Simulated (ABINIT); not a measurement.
## In2S3 (R-3c): G0W0 in ABINIT against the plane-wave cutoff

Wanted: the cheapest plane-wave cutoff that holds the gap of In2S3 (R-3c).

Calculated with ABINIT 10.8.3; PBEsol and many-body steps on it, plane waves.

## (1) The starting structure

Symmetry: R-3c, No. 167, trigonal system. The conventional cell has a = 6.561 Å, b = 6.561 Å, c = 17.570 Å, α = 90.00°, β = 90.00°, γ = 120.00°. Nearest to In lie 6 S at 2.51 to 2.75 Å. Nearest to S lie 4 In at 2.51 to 2.75 Å. Farther neighbours and most contacts between anions are not listed.

The cell and positions come from the Crystallography Open Database and are kept as given unless a step says otherwise.

## (2) Empty states on the mesh, 2×2×2 mesh, 436 bands

This step: ABINIT 10.8.3; DFT, PBEsol, plane waves, norm-conserving pseudopotentials.

The sums over transitions need many empty states on a uniform mesh; this step solves for them.

File run.abi:

```
acell 3*1.0 Angstrom
rprim 
  3.280500000020 1.893997558088 5.856666666700
  -3.280500000020 1.893997558088 5.856666666700
  0.000000000000 -3.787995116177 5.856666666700
ntypat 2
znucl 49 16
natom 10
typat 1 1 1 1 2 2 2 2 2 2
xred 
  0.355000000000 0.355000000000 0.355000000000
  0.145000000000 0.145000000000 0.145000000000
  0.645000000000 0.645000000000 0.645000000000
  0.855000000000 0.855000000000 0.855000000000
  0.560000000000 0.940000000000 0.250000000000
  0.250000000000 0.560000000000 0.940000000000
  0.940000000000 0.250000000000 0.560000000000
  0.440000000000 0.060000000000 0.750000000000
  0.750000000000 0.440000000000 0.060000000000
  0.060000000000 0.750000000000 0.440000000000
pp_dirpath "pseudos"
pseudos "In.upf, S.upf"
ecut 31
ngkpt 2 2 2
nshiftk 1
shiftk 0 0 0
kptopt 1
chksymbreak 0
iscf -2
irdden 1
istwfk *1
nband 436
nbdbuf 38
tolwfr 1e-09
nstep 60
prtvol 0
indata_prefix "in"
outdata_prefix "out"
tmpdata_prefix "tmp"
```

The run is started by

```sh
$ OMP_NUM_THREADS=2 mpirun -n 4 abinit run.abi > log
```

Numbers of over 12 decimals in the logs are rounded to 6 here.

Output:

```text
.Version 10.8.3 of ABINIT. v10.8.2 released Aug 2026.

 Symmetries : space group R-3 c (#167); Bravais hR (rhombohedral)
[... echo of the input left out ...]
== DATASET  1 ==================================================================
-   mpi_nproc: 4, omp_nthreads: 2 (-1 if OMP is not activated)

--- !DatasetInfo
iteration_state: {dtset: 1, }
dimensions: {natom: 10, nkpt: 4, mband: 436, nsppol: 1, nspinor: 1, nspden: 1, mpw: 12219, }
cutoff_energies: {ecut:  31.0, pawecutdg:  -1.0, }
[...]
2.90882    2.90882    2.90939    2.90939    2.90991    2.91001    2.93975    2.93976
   2.95046    2.97821    2.97879    2.98439    2.98555    2.98616    2.98688    2.98884
   2.99335    2.99612    2.99947    3.00510
 prteigrs : prtvol=0 or 1, do not print more k-points.

== END DATASET(S) ==============================================================
================================================================================

 -outvars: echo values of variables after computation  --------
            nband         436
             nkpt           4
          spgroup         167
 [... the other variables as echoed above ...]

 Calculation completed.
```

Run time: 4.5 min. Hardware: 4 MPI ranks of AMD EPYC 9B45 (Zen 5), shared host; peak memory 0.84 GiB; 28 min of CPU time.

This step gave:

```
gap                                                           : 0.6106 eV
k of the valence top                                          : 0.5, 0, 0
k of the conduction bottom                                    : 0, 0, 0
least direct gap                                              : 0.6857 eV
k points computed                                             : 4
lowest point of the top converged band, above the valence top : 71.3314 eV
```

On this mesh the gap is 0.611 eV.

The density comes from a self-consistent run that is not shown.

## (3) Empty states on the mesh, 2×2×2 mesh, 145 bands

run.abi: that of step 2 with these lines changed.

```diff
@@ -22,3 +22,3 @@
 pseudos "In.upf, S.upf"
-ecut 31
+ecut 19
 ngkpt 2 2 2
@@ -31,4 +31,4 @@
 istwfk *1
-nband 436
-nbdbuf 38
+nband 145
+nbdbuf 12
 tolwfr 1e-09
```

Output:

```text
.Version 10.8.3 of ABINIT. v10.8.2 released Aug 2026.

 Symmetries : space group R-3 c (#167); Bravais hR (rhombohedral)
[... echo of the input left out ...]
== DATASET  1 ==================================================================
-   mpi_nproc: 4, omp_nthreads: 2 (-1 if OMP is not activated)

--- !DatasetInfo
iteration_state: {dtset: 1, }
dimensions: {natom: 10, nkpt: 4, mband: 145, nsppol: 1, nspinor: 1, nspden: 1, mpw: 5832, }
cutoff_energies: {ecut:  19.0, pawecutdg:  -1.0, }
[...]
1.11377    1.12955    1.12955    1.14095    1.14095    1.15773    1.17092    1.18771
   1.18771    1.19214    1.19214    1.19564    1.19862    1.19863    1.20836    1.20838
   1.22989
 prteigrs : prtvol=0 or 1, do not print more k-points.

== END DATASET(S) ==============================================================
================================================================================

 -outvars: echo values of variables after computation  --------
            nband         145
             nkpt           4
          spgroup         167
 [... the other variables as echoed above ...]

 Calculation completed.
```

Run time: 48 s. Hardware: 4 MPI ranks; peak memory 0.42 GiB.

Numbers from this step:

```yaml
gap: 0.5456 eV
k_of_the_valence_top: 0.5, 0, 0
k_of_the_conduction_bottom: 0, 0, 0
least_direct_gap: 0.6250 eV
k_points_computed: 4
lowest_point_of_the_top_converged_band_above_the_valence_top: 26.31 eV
```

On this mesh the gap is 0.546 eV.

## (4) Empty states on the mesh, 2×2×2 mesh, 145 bands

run.abi: that of step 3 with these lines changed.

```diff
@@ -22,3 +22,3 @@
 pseudos "In.upf, S.upf"
-ecut 19
+ecut 25
 ngkpt 2 2 2
```

Output:

```text
.Version 10.8.3 of ABINIT. v10.8.2 released Aug 2026.

 Symmetries : space group R-3 c (#167); Bravais hR (rhombohedral)
[... echo of the input left out ...]
== DATASET  1 ==================================================================
-   mpi_nproc: 4, omp_nthreads: 2 (-1 if OMP is not activated)

--- !DatasetInfo
iteration_state: {dtset: 1, }
dimensions: {natom: 10, nkpt: 4, mband: 145, nsppol: 1, nspinor: 1, nspden: 1, mpw: 8850, }
cutoff_energies: {ecut:  25.0, pawecutdg:  -1.0, }
[...]
1.11204    1.12742    1.12742    1.13901    1.13901    1.15546    1.16845    1.18551
   1.18551    1.18772    1.18772    1.19422    1.19463    1.19463    1.20522    1.20528
   1.22800
 prteigrs : prtvol=0 or 1, do not print more k-points.

== END DATASET(S) ==============================================================
================================================================================

 -outvars: echo values of variables after computation  --------
            nband         145
             nkpt           4
          spgroup         167
 [... the other variables as echoed above ...]

 Calculation completed.
```

It took 49 s on 4 MPI ranks; peak memory 0.5 GiB.

Numbers from this step:

| Property | Result |
| --- | --- |
| gap | 0.6055 eV |
| k of the valence top | 0.5, 0, 0 |
| k of the conduction bottom | 0, 0, 0 |
| least direct gap | 0.6808 eV |
| k points computed | 4 |
| lowest point of the top converged band, above the valence top | 26.26 eV |

On this mesh the gap is 0.605 eV.

## (5) Empty states on the mesh, 2×2×2 mesh, 145 bands

run.abi: that of step 4 with these lines changed.

```diff
@@ -22,3 +22,3 @@
 pseudos "In.upf, S.upf"
-ecut 25
+ecut 39
 ngkpt 2 2 2
```

Output:

```text
.Version 10.8.3 of ABINIT. v10.8.2 released Aug 2026.

 Symmetries : space group R-3 c (#167); Bravais hR (rhombohedral)
[... echo of the input left out ...]
== DATASET  1 ==================================================================
-   mpi_nproc: 4, omp_nthreads: 2 (-1 if OMP is not activated)

--- !DatasetInfo
iteration_state: {dtset: 1, }
dimensions: {natom: 10, nkpt: 4, mband: 145, nsppol: 1, nspinor: 1, nspden: 1, mpw: 17158, }
cutoff_energies: {ecut:  39.0, pawecutdg:  -1.0, }
[...]
1.11182    1.12712    1.12712    1.13874    1.13874    1.15509    1.16806    1.17705
   1.17797    1.18232    1.18522    1.18530    1.18701    1.18734    1.19017    1.19422
   1.19525
 prteigrs : prtvol=0 or 1, do not print more k-points.

== END DATASET(S) ==============================================================
================================================================================

 -outvars: echo values of variables after computation  --------
            nband         145
             nkpt           4
          spgroup         167
 [... the other variables as echoed above ...]

 Calculation completed.
```

Wall time 2.8 min (4 MPI ranks); peak memory 0.66 GiB.

Numbers from this step:

```yaml
gap: 0.6104 eV
k_of_the_valence_top: 0.5, 0, 0
k_of_the_conduction_bottom: 0, 0, 0
least_direct_gap: 0.6855 eV
k_points_computed: 4
lowest_point_of_the_top_converged_band_above_the_valence_top: 26.26 eV
```

On this mesh the gap is 0.610 eV.

## (6) Screening, 2×2×2 mesh, 133 bands, screening to 106.1 eV

The RPA dielectric matrix is built and inverted for each q.

This step: RPA screening on PBEsol, plane waves, norm-conserving pseudopotentials.

run.abi: that of step 5 with these lines changed.

```diff
@@ -22,3 +22,3 @@
 pseudos "In.upf, S.upf"
-ecut 39
+ecut 19
 ngkpt 2 2 2
@@ -28,10 +28,11 @@
 chksymbreak 0
-iscf -2
-irdden 1
 istwfk *1
-nband 145
-nbdbuf 12
-tolwfr 1e-09
-nstep 60
-prtvol 0
+occopt 1
+irdwfk 1
+optdriver 3
+nband 133
+ecuteps 3.9
+inclvkb 2
+awtr 1
+symchi 1
 indata_prefix "in"
```

The run is started by

```sh
$ OMP_NUM_THREADS=1 mpirun -n 8 abinit run.abi > log
```

Output:

```text
.Version 10.8.3 of ABINIT. v10.8.2 released Aug 2026.

 Symmetries : space group R-3 c (#167); Bravais hR (rhombohedral)
[... echo of the input left out ...]
== DATASET  1 ==================================================================
-   mpi_nproc: 8, omp_nthreads: 1 (-1 if OMP is not activated)

--- !DatasetInfo
iteration_state: {dtset: 1, }
dimensions: {natom: 10, nkpt: 4, mband: 133, nsppol: 1, nspinor: 1, nspden: 1, mpw: 5832, }
cutoff_energies: {ecut:  19.0, pawecutdg:  -1.0, }
electrons: {nelect:   8.80000000E+01, charge:   0.00000000E+00, occopt:   1.00000000E+00, tsmear:   1.00000000E-02, }

 SCREENING: Calculation of the susceptibility and dielectric matrices

 Based on a program developped by R.W. Godby, V. Olevano, G. Onida, and L. Reining.
 Incorporated in ABINIT by V. Olevano, G.-M. Rignanese, and M. Torrent.
.Using double precision arithmetic ; gwpc =  8

[... cell and pseudopotentials left out ...]
--------------------------------------------------------------------------------

 ==== K-mesh for the wavefunctions ====
 Number of points in the irreducible wedge :     4
[... list of points left out ...]
 Together with 12 symmetry operations and time-reversal symmetry
 yields     8 points in the full Brillouin Zone.

 ==== Q-mesh for the screening function ====
 Number of points in the irreducible wedge :     4
[... list of points left out ...]
 Together with 12 symmetry operations and time-reversal symmetry
 yields     8 points in the full Brillouin Zone.

 setmesh: FFT mesh size selected  =    40x   40x   40
          total number of points  =        64000

 vcoul_init : cutoff-mode = AUXILIARY_FUNCTION
 q-points for optical limit:   1
     1)      0.000010    0.000020    0.000030

- screening: taking advantage of time-reversal symmetry
- Maximum band index for partially occupied states nbvw = 44
- Remaining bands to be divided among processors   nbcw = 89
- Number of bands treated by each node ~11

 Number of electrons calculated from density =   88.0000; Expected =   88.0000
 average of density, n =  0.059726
 r_s =    1.5870
 omega_plasma =   23.5743 [eV]

 calculating chi0 at frequencies [eV] :
  1    0.000000E+00    0.000000E+00
  2    0.000000E+00    2.357426E+01

--------------------------------------------------------------------------------
  q-point number  1        q = ( 0.000000, 0.000000, 0.000000) [r.l.u.]
--------------------------------------------------------------------------------
[... chi0 elements left out ...]
 For q-point:  0.000010 0.000020 0.000030
  dielectric constant =  49.2815
  dielectric constant without local fields =  52.1717

  Average fulfillment of the sum rule on Im[epsilon] for q-point    1 :     43.09  [%]
[... wings left out ...]
  q-point number  2        q = ( 0.500000, 0.000000, 0.000000) [r.l.u.]
--------------------------------------------------------------------------------
[... chi0 elements left out ...]
  Average fulfillment of the sum rule on Im[epsilon] for q-point    2 :     48.96  [%]

 [... 2 further q-points ...]
```

It took 20 s on 8 MPI ranks; peak memory 3 GiB.

This step gave:

```
ε∞ with local fields, on this mesh, along the program's q direction : 49.28
the same without local fields                                       : 52.17
plasma frequency                                                    : 23.57 eV
plane waves in the screening matrix                                 : 549
```

Local fields lower ε∞ by 6 %. On a Γ-centred mesh this coarse the value itself is usually too large, while a short band sum pulls it down.

## (7) 19 Ha

This step: G0W0 on PBEsol, plane waves, norm-conserving pseudopotentials.

run.abi: that of step 6 with these lines changed.

```diff
@@ -31,8 +31,17 @@
 irdwfk 1
-optdriver 3
+optdriver 4
 nband 133
+gwcalctyp 0
+ecutsigx 19
+symsigma 1
+nkptgw 2
+kptgw 
+  0.5000000000 0.0000000000 0.0000000000
+  0.0000000000 0.0000000000 0.0000000000
+bdgw 
+  43 46
+  43 46
 ecuteps 3.9
-inclvkb 2
-awtr 1
-symchi 1
+irdscr 1
+ppmodel 1
 indata_prefix "in"
```

Output:

```text
.Version 10.8.3 of ABINIT. v10.8.2 released Aug 2026.

 Symmetries : space group R-3 c (#167); Bravais hR (rhombohedral)
[... echo of the input left out ...]
== DATASET  1 ==================================================================
-   mpi_nproc: 8, omp_nthreads: 1 (-1 if OMP is not activated)

--- !DatasetInfo
iteration_state: {dtset: 1, }
dimensions: {natom: 10, nkpt: 4, mband: 133, nsppol: 1, nspinor: 1, nspden: 1, mpw: 5832, }
cutoff_energies: {ecut:  19.0, pawecutdg:  -1.0, }
electrons: {nelect:   8.80000000E+01, charge:   0.00000000E+00, occopt:   1.00000000E+00, tsmear:   1.00000000E-02, }

 SIGMA: Calculation of the GW corrections

 Based on a program developped by R.W. Godby, V. Olevano, G. Onida, and L. Reining.
 Incorporated in ABINIT by V. Olevano, G.-M. Rignanese, and M. Torrent.
.Using double precision arithmetic ; gwpc =  8

[... cell and pseudopotentials left out ...]
--------------------------------------------------------------------------------

 ==== K-mesh for the wavefunctions ====
 Number of points in the irreducible wedge :     4
[... list of points left out ...]
 Together with 12 symmetry operations and time-reversal symmetry
 yields     8 points in the full Brillouin Zone.

 ==== Q-mesh for screening function ====
 Number of points in the irreducible wedge :     4
[... list of points left out ...]
 Together with 12 symmetry operations and time-reversal symmetry
 yields     8 points in the full Brillouin Zone.

 vcoul_init : cutoff-mode = AUXILIARY_FUNCTION
 q-points for optical limit:   1
     1)      0.000010    0.000020    0.000030
 setmesh: FFT mesh size selected  =    54x   54x   54
          total number of points  =       157464

 Number of electrons calculated from density =   88.0000; Expected =   88.0000
 average of density, n =  0.059726
 r_s =    1.5870
 omega_plasma =   23.5743 [eV]

 === KS Band Gaps ===
  >>>> For spin  1
   Minimum direct gap =   0.6252 [eV], located at k-point      :   0.0000  0.0000  0.0000
   Fundamental gap    =   0.5456 [eV], Top of valence bands at :   0.5000  0.0000  0.0000
                                       Bottom of conduction at :   0.0000  0.0000  0.0000
 SIGMA fundamental parameters:
 PLASMON POLE MODEL  1
 number of plane-waves for SigmaX                 5805
 number of plane-waves for SigmaC and W            549
 number of plane-waves for wavefunctions          5805
 number of bands                                   133
 number of independent spin polarizations            1
 number of spinorial components                      1
 number of k-points in IBZ                           4
 number of q-points in IBZ                           4
 number of symmetry operations                      12
 number of k-points in BZ                            8
 number of q-points in BZ                            8
 number of frequencies for dSigma/dE                 9
 frequency step for dSigma/dE [eV]                0.25
 number of omega for Sigma on real axis              0
 max omega for Sigma on real axis  [eV]           0.00
 zcut for avoiding poles [eV]                     0.10

 EPSILON^-1 parameters (SCR file):
 dimension of the eps^-1 matrix on file            549
 dimension of the eps^-1 matrix used               549
 number of plane-waves for wavefunctions          5805
 number of bands                                   133
 number of q-points in IBZ                           4
 number of frequencies                               2
 number of real frequencies                          1
 number of imag frequencies                          1

 matrix elements of self-energy operator (all in [eV])

 Perturbative Calculation

--- !SelfEnergy_ee
iteration_state: {dtset: 1, }
kpoint     : [   0.500,    0.000,    0.000, ]
spin       : 1
KS_gap     :    2.361
QP_gap     :    2.869
Delta_QP_KS:    0.509
data: !SigmaeeData |
     Band     E0 <VxcDFT>   SigX SigC(E0)      Z dSigC/dE  Sig(E)    E-E0       E
       43   4.210 -13.250 -15.460   2.701   0.770  -0.298 -12.871   0.379   4.589
       44   4.210 -13.250 -15.460   2.701   0.770  -0.298 -12.871   0.379   4.589
       45   6.571 -12.250  -8.547  -2.587   0.795  -0.258 -11.363   0.887   7.458
       46   6.571 -12.250  -8.547  -2.587   0.795  -0.258 -11.363   0.887   7.458

--- !SelfEnergy_ee
iteration_state: {dtset: 1, }
kpoint     : [   0.000,    0.000,    0.000, ]
spin       : 1
KS_gap     :    0.625
QP_gap     :    1.232
Delta_QP_KS:    0.607
data: !SigmaeeData |
     Band     E0 <VxcDFT>   SigX SigC(E0)      Z dSigC/dE  Sig(E)    E-E0       E
       43   4.130 -13.111 -15.463   2.762   0.769  -0.301 -12.796   0.314   4.445
       44   4.130 -13.111 -15.463   2.762   0.769  -0.301 -12.796   0.314   4.445
       45   4.756 -13.011  -9.231  -2.627   0.799  -0.252 -12.089   0.922   5.677
       46   6.559 -12.556  -9.155  -2.349   0.788  -0.268 -11.726   0.830   7.389

== END DATASET(S) ==============================================================
================================================================================

 -outvars: echo values of variables after computation  --------
           etotal      0.0000000000E+00
            nband         133
             nkpt           4
          spgroup         167
 [... the other variables as echoed above ...]

 Calculation completed.
```

Run time: 8.9 s. Hardware: 8 MPI ranks; peak memory 2 GiB.

This step gave:

```
G0W0 gap on the points computed              : 1.088 eV
starting gap on the mesh                     : 0.5456 eV
k of the valence top                         : 0.5, 0, 0
k of the conduction bottom                   : 0, 0, 0
Z at the valence top                         : 0.77
Z at the conduction bottom                   : 0.799
least direct G0W0 gap on the computed points : 1.232 eV
```

[end of part 1 of 2]

[Paths, hosts, dates, memory and timing lines, banners, echoed tables and standing remarks are left out of the program output.]

[Logs are printed without paths, hosts, clocks, repeated set-up lines and the standing remarks that a program may print on its own settings, such as how far it seeks lower states.]

[Runs of the session that timed out or met a known fault of the program may be left out.]

[Hosts, paths, dates, database ids (printed as entryN), source tags and the programs' standing remarks are cut or masked in the printed files.]

[G0W0 gaps are taken among the corrected bands and points alone; a level outside them can change the order at an edge.]

[Where the unnamed code stands beside ABINIT at settings called matched, ABINIT's density can come from a denser mesh and the files from another edition; pairs whose starting gaps differed by over 0.03 eV were left out, so agreement reads better than it is.]
